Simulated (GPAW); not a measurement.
**Optical spectrum of CaS (Oldhamite), level by level**

Aim: to see which settings the spectrum of CaS (Oldhamite) depends on, and what each costs. The cell comes from an older database entry, whose edges can differ from later determinations, mostly by under a per cent.

Method: DFT, PBE, plane-wave PAW (GPAW data sets), scalar-relativistic, RPA, optical limit, in GPAW 26.7.0.

The database entry behind the starting cell differs from later determinations by our own check (0.1 to 0.3 % short, probably kX units), so it need not match the best structure at ambient conditions.

## 1. Starting point

It takes space group Fm-3m (No. 225, cubic). The conventional cell has a = 5.686 Å, b = 5.686 Å, c = 5.686 Å, α = 90.00°, β = 90.00°, γ = 90.00°. Ca has 6 S at 2.84 Å nearest. S has 6 Ca at 2.84 Å nearest. Farther neighbours and most contacts between anions are not listed.

## 2. Ground state

First the ground state: is it a metal or has it a gap?

This step: DFT, PBE, plane-wave PAW (GPAW data sets), scalar-relativistic, ground state (GPAW 26.7.0).

The input, gs.py:

```python
from ase import Atoms
from ase.dft.bandgap import bandgap
from gpaw import GPAW, PW, FermiDirac

atoms = Atoms(['Ca', 'S'],
              cell=[[0.000000000000, 2.843000000000, 2.843000000000],
                    [2.843000000000, 0.000000000000, 2.843000000000],
                    [2.843000000000, 2.843000000000, 0.000000000000]],
              scaled_positions=[[0.000000000000, 0.000000000000, 0.000000000000],
                                [0.500000000000, 0.500000000000, 0.500000000000]],
              pbc=[True, True, True])
atoms.calc = GPAW(mode=PW(500), xc='PBE', kpts={'size': (7, 7, 7), 'gamma': True},
                  occupations=FermiDirac(0.05), maxiter=150, txt='gs.txt')
print('energy (eV)', atoms.get_potential_energy())
print('Fermi level (eV)', atoms.calc.get_fermi_level())
print('valence electrons', atoms.calc.get_number_of_electrons())
print('gap (eV)', bandgap(atoms.calc, output=None)[0])
print('direct gap (eV)', bandgap(atoms.calc, direct=True, output=None)[0])
atoms.calc.write('gs.gpw')
```

Command:

```console
> OMP_NUM_THREADS=1 python gs.py
```

Numbers of over 12 decimals in the logs are rounded to 6 here.

Log:

```text
__  _  _
 | _ |_)|_||  |
 |__||  | ||/\| - 26.7.0

Versions:
  Python: 3.12.14
  ASE:    3.29.0
  Numpy:  2.5.5
  Scipy:  1.18.1
  Libxc:  7.0.0

Input parameters:
  mode=PW(ecut=500.0),
  kpts=MonkhorstPack(size=(7, 7, 7), gamma=True),
  maxiter=150,
  occupations=Occupations(name='fermi-dirac', width=0.05, fixmagmom=False),
  xc=XC(name='PBE')

Diagonalizing LCAO Hamiltonian
Converting LCAO to pw mode

[...]
|          7 |         4.230 |     2.000 |
|          8 |         8.412 |     0.000 |

Gap: 2.890 eV
Transition (v -> c):
  (s=0, k=0, n=7, [0.00, 0.00, 0.00]) -> (s=0, k=15, n=8, [0.43, 0.43, -0.14])
Direct/indirect transitions are different
Direct gap: 3.787 eV
Transition at: (s=0, k=15, n=7, [0.43, 0.43, -0.14])

--- standard output ---
energy (eV) -10.442217
Fermi level (eV) 5.794109
valence electrons 16.0
gap (eV) 2.890367
direct gap (eV) 3.786548
[key lines of the parts left out:]
Converged in 9 steps
Free energy:     -10.442217
dipole moment: (-18.764004, -18.764004, -18.764004)  # |e|*Ang
```

Run time: 4.7 s. Hardware: 1 thread of Arm Neoverse V2, shared host; peak memory 0.13 GiB.

Numbers from this step:

- energy: -10.44 eV
- Fermi energy: 5.794 eV
- gap on the k-mesh: 2.890 eV
- direct gap on the mesh: 3.787 eV
- electrons: 16

There is a gap, 2.89 eV on this mesh (points off the mesh can give less), so no carriers' term is needed.

## 3. Bands for the response

At the fixed density, many empty bands are solved on the mesh of the response, since the spectrum sums over them.

This step: DFT, PBE, plane-wave PAW (GPAW data sets), scalar-relativistic, bands at fixed density (GPAW 26.7.0).

The input, nscf.py:

```python
from ase.dft.bandgap import bandgap
from gpaw import GPAW, FermiDirac

calc = GPAW('gs.gpw').fixed_density(kpts={'size': (11, 11, 11), 'gamma': True}, nbands=38, convergence={'bands': 32},
                                    occupations=FermiDirac(0.001), txt='nscf.txt')
print('gap (eV)', bandgap(calc, output=None)[0])
print('direct gap (eV)', bandgap(calc, direct=True, output=None)[0])
print('top band over the Fermi level (eV)', min(calc.get_eigenvalues(kpt=k)[31] for k in range(len(calc.get_ibz_k_points()))) - calc.get_fermi_level())
calc.write('full.gpw', mode='all')
```

Command:

```console
> OMP_NUM_THREADS=1 python nscf.py
```

Log:

```text
Diagonalizing LCAO Hamiltonian
Converting LCAO to pw mode
convergence criteria:
- Maximum integral of absolute [eigenst]ate change: 4e-08 eV^2 / valence electron
maximum number of iterations: 150

SCF iterations
|iter     |      energy | eigst |  dens |
|iter:   1||             | +3.59 |       |
|iter:   2||             | +1.94 |       |
|iter:   3||             | +0.26 |       |
[...]
|iter:  10||             | -6.67 |       |
|iter:  11||             | -7.29 |       |
|iter:  12||             | -7.82c|       |
SCF steps: 12
  __  _  _
 | _ |_)|_||  |
 |__||  | ||/\| - 26.7.0

Versions:
  Python: 3.12.14
  ASE:    3.29.0
  Numpy:  2.5.5
  Scipy:  1.18.1
  Libxc:  7.0.0

Input parameters:
  mode=PW(ecut=500.0),
  convergence={'bands': 32},
  gpts=array([21, 21, 21]),
  kpts=MonkhorstPack(size=(11, 11, 11), gamma=True),
  maxiter=150,
  nbands=38,
  occupations=Occupations(name='fermi-dirac', width=0.001, fixmagmom=False),
  parallel={},
  xc=XC(name='PBE')

--- standard output ---
gap (eV) 2.400317
direct gap (eV) 3.203351
top band over the Fermi level (eV) 25.669931
```

Wall time 46 s (1 thread); peak memory 0.19 GiB.

Numbers from this step:

| Quantity | Value |
| --- | --- |
| gap on the k-mesh | 2.400 eV |
| direct gap on the mesh | 3.203 eV |

## 4. Dielectric function, RPA

Transitions between filled and empty bands, summed over the zone, give the optical response, so mesh, band count and broadening shape it.

The induced potential is part of this response.

This step: DFT, PBE, plane-wave PAW (GPAW data sets), scalar-relativistic, RPA, optical limit (GPAW 26.7.0).

The input, df.py:

```python
from gpaw.response.df import DielectricFunction

df = DielectricFunction('full.gpw', frequencies={'type': 'nonlinear', 'domega0': 0.03, 'omega2': 8},
                        ecut=60,
                        eta=0.15,
                        nbands=32,
                        txt='df.txt')
for direction in ['x']:
    df.get_dielectric_function(xc='RPA', direction=direction, filename=f'df_{direction}.csv')
```

Command:

```console
> OMP_NUM_THREADS=1 python df.py
```

Log:

```text
Using integrator: PointIntegrator
NonLinearFrequencyDescriptor(from 0.000 to 70.275 eV, 506 points)
Nonperiodic BCs:  [False False False]
Using integrator: PointIntegrator
NonLinearFrequencyDescriptor(from 0.000 to 70.275 eV, 506 points)
Nonperiodic BCs:  [False False False]

Calculating chi0 body with:
    Ground state adapter containing:
    Number of spins: 1
    Number of kpoints: 1331
    Number of irreducible kpoints: 56
    Number of completely occupied states: 8
    Number of partially occupied states: 8

    Linear response parametrization:
    q_c: [0.0, 0.0, 0.0]
[...]
Calculating chi0 optical extensions with:
    Ground state adapter containing:
    Number of spins: 1
    Number of kpoints: 1331
    Number of irreducible kpoints: 56
    Number of completely occupied states: 8
    Number of partially occupied states: 8

    Linear response parametrization:
    Number of frequency points: 506
    Planewave cutoff: 60.0
    Number of bands: 32
    Number of planewaves: 59
    Broadening (eta): 0.15
Integrating chi0 head and wings.

Symmetries of q_c:
    Direct symmetries (Uq -> q): 48
    Indirect symmetries (TUq -> q): 0
In total 48 allowed symmetries.

56 groups of equivalent kpoints. 95.792637% reduction.

Integral kind: spectral function wings
```

Elapsed: 7.4 s, on 1 thread; peak memory 0.28 GiB.

This step gave:

| Quantity | Value |
| --- | --- |
| electronic dielectric constant ε∞, mean over x, y and z (by symmetry where fewer were run) | 4.584 |
| main peak of Im epsilon, first axis | 5.932 eV |
| centre of weight of the strongest loss peak in the window | 16.78 eV |

The Im ε, E ∥ x has structure finer than the step of the table below, so its rows give means over 1 eV, whole bins alone (the curve runs from 0 to 21.9 eV). Peaks (eV: height): 5.3: 5.26, 5.9: 6.16, 6.6: 5.79, 7.8: 5.87.

Values under the direct gap are tails of Lorentzian lines. Im ε, E ∥ x against photon energy; means over each step:

photon energy (eV), Im ε, E ∥ x and a bar:
```
        1       0.03 
        2       0.10 
        3       0.67 ####
        4       2.98 #################
        5       4.73 ###########################
        6       5.30 ##############################
        7       5.33 ##############################
        8       4.84 ###########################
        9       3.05 #################
       10       1.49 ########
       11       1.40 ########
       12       1.73 ##########
       13       1.25 #######
       14       0.85 #####
       15       0.71 ####
       16       0.64 ###
       17       0.78 ####
       18       0.58 ###
       19       0.50 ###
       20       0.38 ##
       21       0.28 #
```

## 5. ALDA kernel

The adiabatic LDA kernel adds short-range exchange and correlation to the response; in crystals it binds no excitons.

This step: DFT, PBE, plane-wave PAW (GPAW data sets), scalar-relativistic, linear-response TDDFT with the ALDA kernel, optical limit (GPAW 26.7.0).

df.py: that of step 4 with these lines changed.

```diff
@@ -8,2 +8,2 @@
 for direction in ['x']:
-    df.get_dielectric_function(xc='RPA', direction=direction, filename=f'df_{direction}.csv')
+    df.get_dielectric_function(xc='ALDA', direction=direction, filename=f'df_{direction}.csv')
```

Command:

```console
> OMP_NUM_THREADS=1 python df.py
```

Log:

```text
Using integrator: PointIntegrator
NonLinearFrequencyDescriptor(from 0.000 to 70.275 eV, 506 points)
Nonperiodic BCs:  [False False False]
Using integrator: PointIntegrator
NonLinearFrequencyDescriptor(from 0.000 to 70.275 eV, 506 points)
Nonperiodic BCs:  [False False False]

Calculating chi0 body with:
    Ground state adapter containing:
    Number of spins: 1
    Number of kpoints: 1331
    Number of irreducible kpoints: 56
    Number of completely occupied states: 8
    Number of partially occupied states: 8

    Linear response parametrization:
    q_c: [0.0, 0.0, 0.0]
[...]
Calculating chi0 optical extensions with:
    Ground state adapter containing:
    Number of spins: 1
    Number of kpoints: 1331
    Number of irreducible kpoints: 56
    Number of completely occupied states: 8
    Number of partially occupied states: 8

    Linear response parametrization:
    Number of frequency points: 506
    Planewave cutoff: 60.0
    Number of bands: 32
    Number of planewaves: 59
    Broadening (eta): 0.15
Integrating chi0 head and wings.

Symmetries of q_c:
    Direct symmetries (Uq -> q): 48
    Indirect symmetries (TUq -> q): 0
In total 48 allowed symmetries.

56 groups of equivalent kpoints. 95.792637% reduction.

Integral kind: spectral function wings
```

Elapsed: 8.5 s, on 1 thread; peak memory 0.54 GiB.

Read-outs, printed or worked out from the files:

```
electronic dielectric constant ε∞, mean over x, y and z (by symmetry where fewer were run) : 4.915
main peak of Im epsilon, first axis                                                        : 5.895 eV
centre of weight of the strongest loss peak in the window                                  : 16.80 eV
```

The runs together. Im ε against photon energy; read off at these points:

| photon energy (eV) | base run | ALDA kernel |
| --- | --- | --- |
| 0.00 | 0 | 0 |
| 0.50 | 0.0158 | 0.0178 |
| 1.00 | 0.0339 | 0.0381 |
| 1.50 | 0.0575 | 0.0649 |
| 2.00 | 0.0941 | 0.106 |
| 2.50 | 0.167 | 0.189 |
| 3.00 | 0.454 | 0.513 |
| 3.50 | 1.84 | 2.08 |
| 4.00 | 3.12 | 3.53 |
| 4.50 | 4.04 | 4.60 |
| 5.00 | 4.93 | 5.63 |
| 5.32 | 5.26 | 5.97 |
| 5.50 | 4.62 | 5.30 |
| 5.92 | 6.16 | 7.09 |
| 6.00 | 6.07 | 6.89 |
| 6.50 | 5.53 | 6.56 |
| 6.60 | 5.79 | 6.70 |
| 7.00 | 4.95 | 5.66 |
| 7.50 | 5.60 | 6.21 |
| 7.79 | 5.86 | 5.99 |
| 8.00 | 4.77 | 4.59 |
| 8.50 | 3.83 | 3.75 |
| 9.00 | 3.00 | 2.74 |
| 9.50 | 2.06 | 1.80 |
| 10.00 | 1.46 | 1.35 |
| 10.50 | 1.38 | 1.34 |
| 11.00 | 1.34 | 1.32 |
| 11.50 | 1.57 | 1.69 |
| 12.00 | 1.83 | 1.96 |
| 12.18 | 1.90 | 1.95 |
| 12.50 | 1.69 | 1.68 |
| 13.00 | 1.20 | 1.19 |
| 13.50 | 0.994 | 0.986 |
| 14.00 | 0.859 | 0.918 |
| 14.50 | 0.794 | 0.856 |
| 15.00 | 0.722 | 0.703 |
| 15.50 | 0.598 | 0.625 |
| 16.00 | 0.669 | 0.688 |
| 16.50 | 0.632 | 0.677 |
| 17.00 | 0.815 | 0.895 |
| 17.50 | 0.826 | 0.736 |
| 18.00 | 0.522 | 0.477 |
| 18.50 | 0.510 | 0.480 |
| 19.00 | 0.523 | 0.451 |
| 19.50 | 0.426 | 0.379 |
| 20.00 | 0.374 | 0.328 |
| 20.50 | 0.333 | 0.299 |
| 21.00 | 0.282 | 0.272 |
| 21.50 | 0.244 | 0.257 |

ε∞ goes from 4.58 to 4.92, the main peak goes from 5.93 to 5.89 eV and the centre of weight of the strongest loss peak stays at 16.8 eV, at about the same cost with the bands' step included (this step alone took 8.5 s, against 7.4 s).

## 6. Results

| Item | Value |
| --- | --- |
| electronic dielectric constant ε∞, mean over x, y and z (by symmetry where fewer were run) (RPA) | 4.58 |
| main peak of Im epsilon, first axis | 5.93 eV |
| centre of weight of the strongest loss peak in the window, first axis | 16.8 eV |

**Reading.** ε∞ moves in “ALDA kernel” (+7 %). On the mesh the gap is 2.40 eV and the least direct gap 3.20 eV, so on this mesh the band edges lie at different points. In the base spectrum excitons and phonon-assisted transitions are missing; PBE gaps are as a rule too small, which pulls the onset down and ε∞ up. The sum runs over mesh points, so small or evenly spaced maxima can still be ripples of the mesh.

[Machine, clock and banner lines and Python warnings are left out of the logs.]

[Logs are printed without paths, hosts, clocks, repeated set-up lines and the standing remarks that a program may print on its own settings, such as how far it seeks lower states.]

[Hosts, paths, dates, database ids (printed as entryN), source tags and the programs' standing remarks are cut or masked in the printed files.]
